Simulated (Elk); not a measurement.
# Which kernel shows the exciton? All-electron spectra of BeTe (F-43m)

Wanted: ε₂ and ε(0) of BeTe (F-43m) at five levels, with cost.

Method: PBE with a scissors shift, linear response and BSE, all-electron APW+lo, in Elk 11.2.3 (patched build).

This is a report of a sequence of runs, with most program output left out.

The database entry behind the starting cell differs from later determinations by our own check (an axis about 1.5 % short against later determinations), so it need not match the best structure at ambient conditions.

### Step 1. The structure

It takes space group F-43m (No. 216, cubic). The conventional cell has a = 5.540 Å, b = 5.540 Å, c = 5.540 Å, α = 90.00°, β = 90.00°, γ = 90.00°. Be has 4 Te at 2.40 Å nearest. Nearest to Te lie 4 Be at 2.40 Å. Farther neighbours and most contacts between anions are not listed.

The cell and positions come from the Crystallography Open Database and are kept as given unless a step says otherwise. Spin-orbit coupling is left out unless a step names it.

### Step 2. Ground state

Contents of elk.in:

```
tasks
  0

xctype
  20

rgkmax
  8.5

gmaxvr
  18.0

lmaxapw
  10

lmaxo
  8

nxlo
  2

lorbcnd
  .true.

autolinengy
  .true.

tshift
  .false.

ngridk
  6 6 6

swidth
  0.0005

maxscl
  80

sppath
  './'

avec
  0.0000000000 5.2345413652 5.2345413652
  5.2345413652 0.0000000000 5.2345413652
  5.2345413652 5.2345413652 -0.0000000000

atoms
  2
  'Be.in'
  1
  0.0000000000 0.0000000000 0.0000000000
  'Te.in'
  1
  0.2500000000 0.2500000000 0.2500000000
```

Started as:

```
> OMP_NUM_THREADS=4 elk > log
```

Wall time 17 s (4 threads of Arm Neoverse V2, shared host); peak memory 0.16 GiB; 49 s of CPU time.

Gap 1.86 eV, least direct gap 3.58 eV on this mesh.

### Step 3. TB09 potential

The TB09 potential is fitted to give wider gaps than a GGA at the cost of a density functional; the difference of the two least direct gaps sets the scissors shift.

elk.in: that of step 2 with these lines changed.

```diff
@@ -4,3 +4,3 @@
 xctype
-  20
+  100 208 12
 
@@ -18,9 +18,3 @@
 
-nxlo
-  2
-
 lorbcnd
-  .true.
-
-autolinengy
   .true.
@@ -37,3 +31,12 @@
 maxscl
-  80
+  35
+
+mixtype
+  3
+
+epspot
+  1.e-5
+
+epsengy
+  1.0
```

Started as:

```
> OMP_NUM_THREADS=4 elk > log
```

Wall time 53 s (4 threads); peak memory 0.18 GiB.

Gap 2.54 eV, least direct gap 4.16 eV on this mesh. The potential's own target was not met, but the gap had settled. The shift taken is 0.577 eV.

### Step 4. Shifted mesh for spectra

Spectra converge faster on a mesh shifted off the symmetry points, so the states are solved again there.

elk.in: that of step 3 with these lines changed.

```diff
@@ -4,3 +4,3 @@
 xctype
-  100 208 12
+  20
 
@@ -18,3 +18,9 @@
 
+nxlo
+  2
+
 lorbcnd
+  .true.
+
+autolinengy
   .true.
@@ -25,3 +31,3 @@
 ngridk
-  6 6 6
+  4 4 4
 
@@ -31,12 +37,9 @@
 maxscl
-  35
+  80
 
-mixtype
-  3
+vkloff
+  0.05 0.15 0.25
 
-epspot
-  1.e-5
-
-epsengy
-  1.0
+nempty
+  10
```

Started as:

```
> OMP_NUM_THREADS=4 elk > log
```

Wall time 37 s (4 threads); peak memory 0.18 GiB; 2.2 min of CPU time.

Gap 1.97 eV, least direct gap 3.60 eV on this mesh.

### Step 5. Independent particles

The simplest spectrum: a sum over transitions, no local fields.

elk.in: that of step 4 with these lines changed.

```diff
@@ -1,3 +1,4 @@
 tasks
-  0
+  120
+  121
 
@@ -33,8 +34,2 @@
 
-swidth
-  0.0005
-
-maxscl
-  80
-
 vkloff
@@ -44,2 +39,20 @@
   10
+
+swidth
+  0.00551
+
+scissor
+  0.02120
+
+gmaxrf
+  2.5
+
+wplot
+  263 100 0
+  0.0 0.4836
+
+optcomp
+  1 1
+  2 2
+  3 3
```

Started as:

```
> OMP_NUM_THREADS=4 elk > log
```

Elapsed: 1.5 s, on 4 threads; peak memory 0.12 GiB.

ε(0) = 8.47, tallest peak 40.3 at 5.70 eV.

### Step 6. RPA with local fields

Local fields come in through the Hartree kernel.

elk.in: that of step 5 with these lines changed.

```diff
@@ -1,4 +1,3 @@
 tasks
-  120
-  121
+  320
 
@@ -47,3 +46,3 @@
 gmaxrf
-  2.5
+  1.5
 
@@ -57,2 +56,5 @@
   3 3
+
+fxctype
+  1
```

Started as:

```
> OMP_NUM_THREADS=4 elk > log
```

Run time: 3.1 s. Hardware: 4 threads; peak memory 0.13 GiB.

ε(0) = 7.71, tallest peak 32.5 at 5.75 eV.

### Step 7. Bootstrap kernel

The bootstrap kernel is long-ranged and tied to the screening, and can bind an exciton.

elk.in: that of step 6 with these lines changed.

```diff
@@ -58,3 +58,3 @@
 fxctype
-  1
+  210
```

Started as:

```
> OMP_NUM_THREADS=4 elk > log
```

Wall time 3.1 s (4 threads); peak memory 0.13 GiB; 11 s of CPU time.

ε(0) = 8.43, tallest peak 30.8 at 5.65 eV.

### Step 8. Adiabatic LDA kernel

A local kernel lacks the 1/q² term that binds excitons in a solid.

elk.in: that of step 7 with these lines changed.

```diff
@@ -58,3 +58,3 @@
 fxctype
-  210
+  3
```

Started as:

```
> OMP_NUM_THREADS=4 elk > log
```

Elapsed: 4.4 s, on 4 threads; peak memory 0.13 GiB; 12 s of CPU time.

ε(0) = 7.87, tallest peak 34.1 at 5.75 eV.

### Step 9. Inverse dielectric matrix

The static inverse dielectric matrix screens the electron-hole attraction in the next steps.

elk.in: that of step 8 with these lines changed.

```diff
@@ -1,3 +1,3 @@
 tasks
-  320
+  180
 
@@ -46,3 +46,3 @@
 gmaxrf
-  1.5
+  2.5
 
@@ -56,5 +56,2 @@
   3 3
-
-fxctype
-  3
```

Started as:

```
> OMP_NUM_THREADS=4 elk > log
```

Wall time 44 s (4 threads); peak memory 0.14 GiB; 2.8 min of CPU time.

### Step 10. BSE

Light makes an electron and a hole together. The Bethe-Salpeter equation adds their screened attraction and their exchange, in a window of bands around the gap.

elk.in: that of step 9 with these lines changed.

```diff
@@ -1,3 +1,5 @@
 tasks
-  180
+  185
+  186
+  187
 
@@ -57,2 +59,8 @@
 
+nvbse
+  3
+
+ncbse
+  3
+
 sppath
```

Started as:

```
> OMP_NUM_THREADS=4 elk > log
```

It took 29 s on 4 threads; peak memory 0.15 GiB.

ε(0) = 9.00, tallest peak 34.3 at 4.45 eV; lowest state 3.835 eV.

Broadening 0.15 eV; scissors 0.58 eV from TB09; shifted mesh; transition window only; mean of xx, yy and zz. Limits: finite bands, cutoff and mesh; coarse k mesh; exciton not shown settled in the k mesh. The ε₂, BSE by photon energy; read off at these points:

photon energy (eV), ε₂, BSE and a bar:
```
    0.000        0.0 
    0.250        0.0 
    0.500        0.1 
    0.750        0.1 
    1.000        0.1 
    1.250        0.2 
    1.500        0.2 
    1.750        0.3 
    2.000        0.3 
    2.250        0.4 
    2.500        0.5 
    2.750        0.7 #
    3.000        1.1 #
    3.250        1.6 #
    3.500        3.0 ###
    3.750        7.7 #######
    4.000       17.7 ###############
    4.250       27.8 ########################
    4.453       34.3 ##############################
    4.500       33.7 #############################
    4.750       29.4 ##########################
    5.000       20.4 ##################
    5.250       24.3 #####################
    5.500       17.5 ###############
    5.750        8.8 ########
    6.000        7.4 #######
    6.250        6.5 ######
    6.500        4.6 ####
    6.750        3.3 ###
    7.000        1.8 ##
    7.250        1.6 #
    7.500        1.9 ##
    7.750        2.3 ##
    8.000        2.4 ##
    8.250        2.5 ##
    8.500        2.5 ##
    8.750        2.2 ##
    9.000        1.9 ##
    9.250        1.6 #
    9.500        1.7 ##
    9.750        1.3 #
   10.000        1.0 #
   10.250        0.8 #
   10.500        0.6 #
   10.750        0.5 
   11.000        0.4 
   11.250        0.4 
   11.500        0.3 
   11.750        0.2 
   12.000        0.2 
   12.250        0.1 
   12.500        0.1 
   12.750        0.1 
   13.000        0.1
```

### Step 11. BSE, triplet (no exchange term)

elk.in: that of step 10 with these lines changed.

```diff
@@ -65,2 +65,5 @@
 
+hxbse
+  .false.
+
 sppath
```

Started as:

```
> OMP_NUM_THREADS=4 elk > log
```

It took 22 s on 4 threads; peak memory 0.15 GiB; 89 s of CPU time.

The lowest triplet lies at 3.793 eV; without spin-orbit coupling triplets are dark, so no spectrum is read.

### Step 12. BSE, no direct term

elk.in: that of step 11 with these lines changed.

```diff
@@ -65,3 +65,3 @@
 
-hxbse
+hdbse
   .false.
```

Started as:

```
> OMP_NUM_THREADS=4 elk > log
```

It took 8.6 s on 4 threads; peak memory 0.14 GiB; 42 s of CPU time.

ε(0) = 7.45, tallest peak 32.5 at 5.85 eV; lowest state 4.192 eV.

### Step 13. BSE, fewer transitions

elk.in: that of step 12 with these lines changed.

```diff
@@ -60,9 +60,6 @@
 nvbse
-  3
+  2
 
 ncbse
-  3
-
-hdbse
-  .false.
+  2
```

Started as:

```
> OMP_NUM_THREADS=4 elk > log
```

It took 20 s on 4 threads; peak memory 0.14 GiB.

ε(0) = 7.93, tallest peak 33.5 at 4.45 eV; lowest state 3.839 eV.

### Step 14. BSE, beyond Tamm-Dancoff

elk.in: that of step 13 with these lines changed.

```diff
@@ -60,6 +60,9 @@
 nvbse
-  2
+  3
 
 ncbse
-  2
+  3
+
+bsefull
+  .true.
```

Started as:

```
> OMP_NUM_THREADS=4 elk > log
```

Wall time 50 s (4 threads); peak memory 0.17 GiB; 3.2 min of CPU time.

ε(0) = 9.02, tallest peak 34.5 at 4.45 eV; lowest state 3.834 eV.

### Step 15. BSE, another G cutoff than the screening file's

elk.in: that of step 14 with these lines changed.

```diff
@@ -48,3 +48,3 @@
 gmaxrf
-  2.5
+  3.5
 
@@ -64,5 +64,2 @@
   3
-
-bsefull
-  .true.
```

Started as:

```
> OMP_NUM_THREADS=4 elk > log
```

The job ended after 8.3 s (4 threads; peak memory 0.14 GiB).

The run stopped with an error after 8.3 s.

The program's words: Error(getcfgq): differing ng for q-point 1 in file EPSINV.OUT

The fault put into this input: another G cutoff than the screening file's.

### Step 16. The spectra together

All on the shifted 4×4×4 mesh, broadened by 0.15 eV. Times are wall times on 4 threads of Arm Neoverse V2, shared host, good to a factor of about two. BSE times leave out the screening step.

```tsv
level	ε(0)	tallest peak (eV)	height	lowest state (eV)	binding (eV)	time
independent particles	8.47	5.70	40.3	-	-	1.5 s
RPA with local fields	7.71	5.75	32.5	-	-	3.1 s
bootstrap kernel	8.43	5.65	30.8	-	-	3.1 s
adiabatic LDA kernel	7.87	5.75	34.1	-	-	4.4 s
BSE	9.00	4.45	34.3	3.835	0.342	29 s
BSE, triplet (no exchange term)	-	-	-	3.793	0.384	22 s
BSE, no direct term	7.45	5.85	32.5	4.192	-0.015	8.6 s
BSE, fewer transitions	7.93	4.45	33.5	3.839	0.338	20 s
BSE, beyond Tamm-Dancoff	9.02	4.45	34.5	3.834	0.343	50 s
```

### Step 17. What came out

- PBE gap: 1.86 eV
- TB09 gap: 2.54 eV (loop not fully converged; the shift rests on it)
- lowest exciton, BSE: 3.83 eV (not settled in the k mesh)
- kernel nearest to BSE: bootstrap kernel

What this shows: Judged by the weight under ε₂ up to 1 eV above the direct gap, bootstrap kernel comes nearest to BSE (60 % of it); the others hold 43 % (independent particles), 38 % (adiabatic LDA kernel) and 37 % (RPA with local fields). BSE puts the lowest exciton at 3.83 eV, 0.34 eV under the least direct gap on this mesh; one mesh cell's Coulomb term is 0.38 eV, so the binding is not shown settled. Local fields lower ε(0) from 8.47 to 7.71. BSE gives 9.00 from its narrow window of bands, against 7.45 without the direct term. No kernel puts its tallest peak under the direct gap; smaller peaks under it are not judged by this test. The variant «triplet (no exchange term)» moves the lowest state by −0.042 eV. The variant «no direct term» moves the lowest state by +0.357 eV. The variant «fewer transitions» moves the lowest state by +0.004 eV. The variant «beyond Tamm-Dancoff» moves the lowest state by under 1 meV. The mesh is coarse, so peak shapes are jagged and only trends between levels carry over. The shifted mesh breaks the symmetry, so axes that should agree can differ.

[Paths, hosts, dates, memory and timing lines, banners, echoed tables and standing remarks are left out of the program output.]

[Logs are printed without paths, hosts, clocks, repeated set-up lines and the standing remarks that a program may print on its own settings, such as how far it seeks lower states.]

[Runs of the session that timed out or met a known fault of the program may be left out.]

[Hosts, paths, dates, database ids (printed as entryN), source tags and the programs' standing remarks are cut or masked in the printed files.]
